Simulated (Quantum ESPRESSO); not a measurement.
# Monolayer MgWBr4O: surface electronic structure, part 5 of 7

How far below the vacuum do the levels of monolayer MgWBr4O lie, and where along the normal do they sit?

Quantum ESPRESSO 7.5; DFT, PBE, plane waves, ultrasoft GBRV pseudopotentials, scalar-relativistic.

So far, work function, upper face (eV): step 5 (planar potential and vacuum level) 4.59.

**6. Projected DOS and spectra (continued)**

Maxima picked by a test of local sharpness, so broad peaks and shoulders can be missing; peaks within 0.45 eV of a curve's cut are left out. Valence peaks, by row, the first 40 of 44 rows:

```
photon energy (eV)  binding energy (eV)  height (% of the maximum within 13 eV)  main shell  its share (%)
              21.2                8.802                                   9.765        O 2p          57.11
              21.2                7.752                                   9.572        O 2p          54.06
              21.2                6.602                                   34.66        O 2p           41.8
              21.2                4.902                                   67.87       Br 4p          68.08
              21.2                3.452                                     100       Br 4p          90.32
              21.2               0.1519                                    44.3        W 5d          84.35
              40.8                 20.6                                   17.26        O 2s          59.77
              40.8                19.75                                   12.23        O 2s          81.29
              40.8                15.75                                   17.43       Br 4s           63.4
              40.8                8.802                                    35.8        O 2p          72.91
              40.8                7.802                                   33.81        O 2p          72.17
              40.8                6.652                                     100        O 2p          68.11
              40.8                5.702                                   96.72        O 2p          52.33
              40.8                4.952                                   89.39        W 5d          47.11
              40.8                3.502                                   86.32       Br 4p          59.42
              40.8               0.1519                                   96.78        W 5d          95.08
               250                20.55                                   37.24        O 2s          97.26
               250                 19.7                                   35.73        O 2s          98.61
               250                 15.8                                   88.06       Br 4s          98.17
               250                8.802                                   10.44        O 2p          84.49
               250                7.802                                   10.34        O 2p          79.77
               250                6.602                                   37.53        O 2p          61.04
               250                5.652                                   51.24       Br 4p           57.4
               250                4.852                                   59.11       Br 4p          78.68
               250                3.402                                     100       Br 4p          90.65
               250               0.1519                                   15.29        W 5d             52
              1487                 20.6                                   14.99        O 2s          77.57
              1487                 19.7                                   12.52        O 2s          90.62
              1487                15.75                                   93.86       Br 4s           96.4
              1487                8.802                                   5.173        W 5d           75.8
              1487                6.552                                   24.14       Br 4p          43.06
              1487                4.852                                   69.67       Br 4p          71.86
              1487                3.452                                     100       Br 4p          93.88
              1487                2.802                                    78.7       Br 4p          91.38
              1487               0.1519                                   46.05        W 5d          83.61
              5950                 20.6                                   12.89        O 2s          62.58
              5950                 19.7                                   9.827        O 2s          80.12
              5950                15.65                                   199.8       Br 4s          97.31
              5950                8.802                                   6.037        W 5d          76.97
              5950                6.552                                   27.06        W 5d           45.2
```

The intensity has structure finer than the step of the table below, so its rows give means over 1 eV, whole bins alone (the curve runs from -22.6 to 1.42 eV). Peaks (eV: height): Br K-beta valence -3.7: 100.0; Br K-beta valence, E along x -3.8: 93.4; Br K-beta valence, E along y -3.5: 111; Br K-beta valence, E along z -3.8: 97.4; Br L3-N1 -15.7: 99.8.

Shapes are the site's partial DOS without matrix elements, which overweights lines from ligand s bands. The intensity by emission energy less the core level's binding energy, zero at the Fermi level; means over each step; 7 of 11 lines; values in % of the unpolarised maximum:

```
emission energy less the core level's binding energy (eV)  Br K-beta valence  Br K-beta valence, E along x  Br K-beta valence, E along y  Br K-beta valence, E along z  Br L3-N1  Mg L2,3     O K
                                                      -22              0.724                         0.718                         0.719                         0.733      1.00   6.4e-4  0.0298
                                                      -21              0.820                         0.814                         0.807                         0.835      1.43     1.94  0.0750
                                                      -20              0.928                         0.920                         0.912                         0.947      2.18     2.52   0.196
                                                      -19               1.05                          1.04                          1.04                          1.08      3.75    0.263  0.0646
                                                      -18               1.22                          1.20                          1.19                          1.26      7.99  0.00249  0.0538
                                                      -17               1.45                          1.42                          1.40                          1.54      26.9    0.910  0.0717
                                                      -16               1.74                          1.70                          1.65                          1.86      85.8     38.3   0.254
                                                      -15               2.02                          2.00                          1.95                          2.11      59.2     3.33   0.136
                                                      -14               2.39                          2.38                          2.33                          2.45      14.5  0.00223   0.127
                                                      -13               2.93                          2.93                          2.86                          2.99      5.52  0.00126   0.172
                                                      -12               3.73                          3.74                          3.62                          3.81      2.91  0.00110   0.256
                                                      -11               4.93                          4.96                          4.76                          5.06      1.83  0.00127   0.443
                                                      -10               6.87                          6.92                          6.58                          7.09      1.29  0.00187    1.40
                                                       -9               10.3                          10.4                          9.75                          10.7      1.05    0.505    25.1
                                                       -8               16.8                          17.0                          15.7                          17.7      1.05     2.27    22.1
                                                       -7               29.9                          31.2                          26.4                          32.1      1.79     42.7    65.4
                                                       -6               51.5                          56.1                          43.4                          55.1      2.52     32.5    71.4
                                                       -5               77.3                          79.9                          72.0                          80.0      2.46     51.0    34.1
                                                       -4               96.5                          92.0                           102                          95.3      1.56     15.0    24.2
                                                       -3               90.0                          82.7                           103                          84.1     0.825     5.91    23.5
                                                       -2               55.6                          51.5                          64.9                          50.2     0.433    0.470    2.21
                                                       -1               29.5                          27.8                          33.5                          26.7     0.319   0.0377   0.505
                                                        0               18.0                          17.3                          19.5                          16.4     0.307     6.81    1.11
```

Sums over each group's atoms; left-over states aren't shared out by site. Site centres, by row:

```csv
group,element,shell,occupied states,centre of occupied part (eV),centre up to the window's top (eV)
layer 1,Br,4s,1.858,-15.55,-14.77
layer 1,Br,4p,5.401,-4.201,-3.66
layer 2,Br,4s,1.803,-15.22,-14.34
layer 2,Br,4p,5.318,-3.785,-3.29
layer 3,Mg,3s,0.4952,-7.979,0.1143
inner group,O,2s,1.603,-19.65,-18.37
inner group,O,2p,4.752,-6.08,-5.068
inner group,W,6s,0.5909,-10.95,-4.795
inner group,W,6p,1.268,-11.5,-6.022
inner group,W,5d,4.425,-4.76,-1.508
inner group,Br,4s,1.846,-15.57,-14.77
inner group,Br,4p,5.343,-4.277,-3.698
other layers,Br,4s,1.791,-14.9,-14.29
other layers,Br,4p,5.095,-3.465,-2.848
```

Recipe: projected DOS times atomic cross section and asymmetry factor (unpolarised light, 54.7° from the beam), occupied states only, Fermi edge at 300 K, a Lorentzian width of 0.1 eV growing by 0 eV per eV of binding energy, and a resolution of 0.45 eV. Each atom is damped by exp[−depth/(λ cos θ)], θ = 30° from the normal, λ from the universal curve. Curves are cut 10 eV under the photon energy, above any shell that the free atom's threshold puts out of reach, or at the lower edge of the window: 11.2 eV at 21.2 eV, 22.6 eV at 40.8 eV, 22.6 eV at 250 eV, 22.6 eV at 1486.7 eV and 22.6 eV at 5950 eV. A star in tables and legends marks shells that hold the states left over by the projection (0.6 % of the filled ones), a stand-in for orbitals that the files don't project on. Matrix elements of the solid and inelastic losses aren't modelled, nor non-dipole terms, which matter above 3 keV.

How the area divides among the shells (%):

```csv
shell,21.2 eV,40.8 eV,250 eV,1486.7 eV,5950 eV
Br 4s,0.0,2.4,22.4,25.4,41.9
Br 4p,65.8,22.6,46.7,51.0,38.3
O 2s,0.0,3.1,12.4,4.2,2.2
O 2p,12.5,36.2,14.1,0.8,0.1
W 5d,21.4,35.2,3.5,17.6,15.8
```

At the Fermi level the DOS is 7.08 states/eV a cell, and on the broadened curves W 5d holds 72 % of the total there.

Wall times in the study that this comes from, which may hold more runs than are used here (PBE, MgWBr4O, 7 atoms, k-mesh 8×8×1, cutoff 544.2 eV), all on 4 MPI ranks of Intel Xeon Platinum 8375C at 2.90GHz (Ice Lake), shared host:

| program | run | wall time |
| --- | --- | --- |
| Quantum ESPRESSO's pw.x | SCF | 10 min |
| Quantum ESPRESSO's projwfc.x | projections | 4.6 s |

Each time is that of one step. Some steps read the files of earlier runs, which need not all be listed here.

(Continued in part 6 of 7.)

[Logs are printed without paths, hosts, clocks, repeated set-up lines and the standing remarks that a program may print on its own settings, such as how far it seeks lower states.]

[Hosts, paths, dates, database ids (printed as entryN), source tags and the programs' standing remarks are cut or masked in the printed files.]

[Maps of the electrostatic potential energy from the unnamed code leave out the sawtooth potential of an applied field or a dipole correction, so their vacuum need not be flat; work functions include it.]
